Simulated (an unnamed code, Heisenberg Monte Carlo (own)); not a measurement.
# YCoC: the spin model worked by hand

Given the computed couplings of YCoC, work out by hand what they imply, and check the program's own numbers.

Calculated with the unnamed code; PBE; plane-wave spin-polarised DFT, collinear, default PAW files, exchange couplings from one run's states.

In doubt: couplings from runs with rigid moments are approximate, which bears on exchange couplings and what follows from them.

### 1. Set-up

Symmetry: P4/mmm, No. 123, tetragonal system. Conventional cell: a = 3.568 Å, b = 3.568 Å, c = 3.619 Å, α = 90.00°, β = 90.00°, γ = 90.00°. Y has 4 C at 2.52 Å nearest. Nearest to Co lie 2 C at 1.81 Å. Nearest to C lie 2 Co at 1.81 Å and 4 Y at 2.52 Å. Farther neighbours are not listed.

### 2. Given

The input, input.yaml:

```yaml
crystal:
  lattice:
    - [7.135866, 0.0, 0.0]
    - [3.567933, 3.567933, 0.0]
    - [3.567933, 0.0, 3.619114]
  atoms:
    - { symbol: "Y", position: [0.0, 0.0, 0.0] }
    - { symbol: "Y", position: [0.5, 0.0, 0.0] }
    - { symbol: Co, position: [0.75, 0.5, 0.5], spin: 0.6 }
    - { symbol: Co, position: [0.25, 0.5, 0.5], spin: -0.6 }
    - { symbol: C, position: [0.0, 0.5, 0.0] }
    - { symbol: C, position: [0.5, 0.5, 0.0] }
magnetization:
  spin_polarized: true
kpoints:
  mp_grid: { grid: [5, 10, 10] }
  band_path:
    path:
      - [0.0, 0.0, 0.0]
      - [1.0, 0.5, 0.5]
      - [1.0, 0.5, 0.75]
      - [0.5, 0.0, 0.5]
      - [0.0, 0.0, 0.0]
      - [0.0, 0.0, 0.5]
      - [0.2570209315, 0.0, 0.6285104657]
    npoints: 11
hamiltonian:
  xc: pbe
scf:
  occupations: { method: fermi_dirac, width: 0.1 }
  lower_state_search: "off"
output:
  write_bands: true
  eigenstates:
    nscf_kmesh: { grid: [6, 12, 12] }
    top_band: c48
    exchange_couplings: { magnetic: [{ species: Co }] }
checkpoint:
  read: ground.run
```

On the command line:

```sh
$ dft run input.yaml --threads 2 --pin off --max-ram 5120MiB --backend cpu --events-out ev --progress --plain --runs-dir out
```

Numbers of over 12 decimals in the logs are rounded to 6 here.

What it wrote:

```text
[...]
k-point 0 ↑: bands = [... 28 lower, 11.3727, 11.4457, 11.7153, 11.7153, 11.8045, 12.6593, 13.0642, 13.7098, ... 4 higher]
  k-point 1 ↑: bands = [... 28 lower, 11.3680, 11.4490, 11.8071, 12.0919, 12.0919, 12.6432, 13.6325, 13.6592, ... 4 higher]
  k-point 2 ↑: bands = [... 28 lower, 11.2959, 11.4647, 11.8173, 12.5358, 12.7706, 12.7706, 13.5139, 14.3279, ... 4 higher]
  k-point 62 ↓: bands = [... 28 lower, 10.9368, 11.0605, 11.3236, 11.7289, 12.9619, 13.2357, 13.2372, 13.6907, ... 4 higher]
[key lines of the parts left out:]
SCF converged after 3 iterations
Magnetization: -0.0000 μB (32.0000 up, 32.0000 down)
Free energy (F): -18453.280064 eV
Fermi energy:    12.173627 eV
```

Elapsed: 29 min, on 2 threads of Arm Neoverse V2, shared host; peak memory 2.4 GiB.

This run about the antiferromagnetic state, at constrained moments, gave the couplings below. The convention is E = −Σ J_ij e_i·e_j over ordered pairs of unit vectors, so every pair counts twice and J > 0 favours parallel moments. The Co atoms that carry the moments see the same couplings, so one of them stands for all; s is +1 for neighbours whose moment is parallel in this state and −1 for opposed ones.

```
distance (Å)  neighbours z   s   J (meV)
        3.57             4  -1      3.18
        3.62             2  -1     -9.38
        5.05             4  +1    0.0217
        5.08             8  +1      1.59
        6.21             8  -1    -0.101
        7.14             4  +1    0.0809
        7.24             2  +1      1.93
        7.98             8  -1   -0.0115
        8.00             8  -1    0.0605
        8.07             8  -1    -0.398
        8.76            16  +1   -0.0148
        8.82             8  +1   -0.0181
       10.09             4  +1  -0.00835
       10.16             8  +1     0.085
```

Shells beyond 10.16 Å are left out: from this cut on the running sum stays, over the next shells, within 2.5 % of the sum out to 11.8 Å, so closeness to the program's value is partly built in; the exercise shows the formula.

### 3. The molecular field

In mean field each spin sees h = 2 J₀ m along its own direction, with J₀ = Σ z s J (the 2 comes from counting each pair twice). For classical unit spins m = coth x − 1/x with x = h/k_BT, which is x/3 for small x, so order sets in at k_BT = 2 J₀/3.

| distance (Å) | z × s × J | term (meV) | running J₀ (meV) | 2 J₀/3k_B (K) |
| --- | --- | --- | --- | --- |
| 3.57 | 4 × (-1) × (3.18) | -12.7 | -12.7 | -98.4 |
| 3.62 | 2 × (-1) × (-9.38) | 18.8 | 6.04 | 46.7 |
| 5.05 | 4 × (+1) × (0.0217) | 0.0868 | 6.13 | 47.4 |
| 5.08 | 8 × (+1) × (1.59) | 12.7 | 18.8 | 146 |
| 6.21 | 8 × (-1) × (-0.101) | 0.808 | 19.7 | 152 |
| 7.14 | 4 × (+1) × (0.0809) | 0.324 | 20.0 | 155 |
| 7.24 | 2 × (+1) × (1.93) | 3.86 | 23.8 | 184 |
| 7.98 | 8 × (-1) × (-0.0115) | 0.092 | 23.9 | 185 |
| 8.00 | 8 × (-1) × (0.0605) | -0.484 | 23.4 | 181 |
| 8.07 | 8 × (-1) × (-0.398) | 3.18 | 26.6 | 206 |
| 8.76 | 16 × (+1) × (-0.0148) | -0.237 | 26.4 | 204 |
| 8.82 | 8 × (+1) × (-0.0181) | -0.145 | 26.2 | 203 |
| 10.09 | 4 × (+1) × (-0.00835) | -0.0334 | 26.2 | 203 |
| 10.16 | 8 × (+1) × (0.085) | 0.68 | 26.9 | 208 |

With k_B = 0.08617 meV/K: T = 2 × 26.90 / (3 × 0.08617) = 208 K. The program, summing all shells, gives 213 K.

### 4. Energies of other orders

The energy of a collinear order is −Σ z s J a spin, with the signs s of that order. Summed by program over every pair out to 11.8 Å, against the free energies of self-consistent runs at a smearing of 0.1 eV (meV a magnetic atom, above «antiferro q=(1/2,1/2,1/2) +−»; q in fractions of the reciprocal vectors of the smallest cell):

| typed order | from the couplings | self-consistent | largest moment (μB) |
| --- | --- | --- | --- |
| antiferro q=(0,0,1/2) +− | 5.75 | 3.20 | 0.50 |
| antiferro q=(0,1/2,1/2) +− | 4.81 | 3.36 | 0.51 |

### 5. Summary of results

* J₀ from the table: 26.9 meV
* mean-field temperature by hand: 208 K
* mean-field temperature of the program: 213 K

In words: The table gives J₀ = 26.9 meV and a mean-field temperature of 208 K, 2.4 % from the program's value. Summed by distance, the neighbours at 3.62 Å support the order most, with 18.8 meV. The negative terms, 5 of 14, work against the order and lower J₀ by 13.6 meV together. The couplings miss the energies of the other orders by up to 80 %; leaving out the last 1 Å of pairs moves the sums by up to 0.297 meV. Fluctuations lower the estimate: 113 K by Tyablikov, 109 K by Monte Carlo (own code), smoothed heat-capacity peak and 117 K by its susceptibility peak, against 213 K in mean field.

To bear in mind: In sibling runs with other settings (the kind of rotation; 1 of 1 at rigid moments) this order has 193 K in mean field. This exercise is set only for crystals whose listed pairs give the program's mean-field value within 4 %, so that agreement is no test of the method. Temperatures are for classical spins of fixed length. Moments collapsed or turned in other starts, so a Heisenberg model is a rough guide here. The cell is a computed entry of a database, at its computed volume; whether it is the phase that this substance takes at low temperature was not checked, so the results belong to this structure alone. The program's own search for lower states was off in the run that this rests on.

[Logs and program files are shortened in this print: banners, set-up blocks, solver, clock and traceback lines can be left out without a mark of their own.]

[Logs are printed without paths, hosts, clocks, repeated set-up lines and the standing remarks that a program may print on its own settings, such as how far it seeks lower states.]

[Hosts, paths, dates, database ids (printed as entryN), source tags and the programs' standing remarks are cut or masked in the printed files.]

[Where a cell is said to come from a database of computed structures, the database is the Materials Project.]
